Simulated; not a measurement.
G0W0 rungs for As2O3 (layers cut from the bulk crystal).

The cell holds 10 atoms: 4 As and 6 O. Cell: a = 8.198 Å, b = 4.633 Å, c = 27.500 Å, α = 90.0°, β = 90.0°, γ = 90.0°. It derives from As2O3. Vacuum lies along c.

```xyz
10
Lattice="8.1981 0.0000 0.0000 0.0000 4.6332 0.0000 0.0000 0.0000 27.5000" Properties=species:S:1:pos:R:3
As    7.7788    0.9807   12.6662
O     1.3513    0.7027   12.6770
O     7.1876    3.9581   13.1239
As    4.3197    3.0831   13.2843
O     3.8643    0.2045   13.3811
O     2.8046    2.5210   14.1189
As    2.3492    0.7665   14.2157
O     7.6794    1.6415   14.3761
O     5.3176    3.0193   14.8230
As    7.0882    3.2973   14.8338
```

The structure was relaxed with PBE-D3(BJ). The runs that relaxed it are not among those shown.

Runs so far (start PBE, PAW set soft_1 files, 2×4×1 mesh). Times are wall times on 4 threads of Arm Neoverse V1, shared host, good to a factor of about two.

```
bands summed  cutoff (eV)  gap on the mesh (eV)     time
         165         13.5                 7.315     82 s
         380           27                 6.810  3.7 min
```

What should the next rung give, with 763 bands and screening to 45 eV, and where is the limit?

The error falls about as one over the bands when the cutoff rises with them. A line through the two highest rungs given predicts 6.615 eV; the run gave 6.605 eV, close to it. The two highest rungs put the limit near 6.402 eV, the pair below near 6.423 eV; their difference is a rough measure of what is unsettled in bands and cutoff; the mesh is a separate error.

Gaps are over the mesh's points; an edge off the mesh would be missed. Limits: not at the basis limit; coarse mesh for a sheet; no spin-orbit coupling.

[Paths, hosts, dates, memory and timing lines, banners, echoed tables and standing remarks are left out of the program output.]

[Logs are printed without paths, hosts, clocks, repeated set-up lines and the standing remarks that a program may print on its own settings, such as how far it seeks lower states.]

[Runs of the session that timed out or met a known fault of the program may be left out.]

[Cells called generated may have been cut or substituted from an entry of the Crystallography Open Database or the Materials Project.]

[Hosts, paths, dates, database ids (printed as entryN), source tags and the programs' standing remarks are cut or masked in the printed files.]
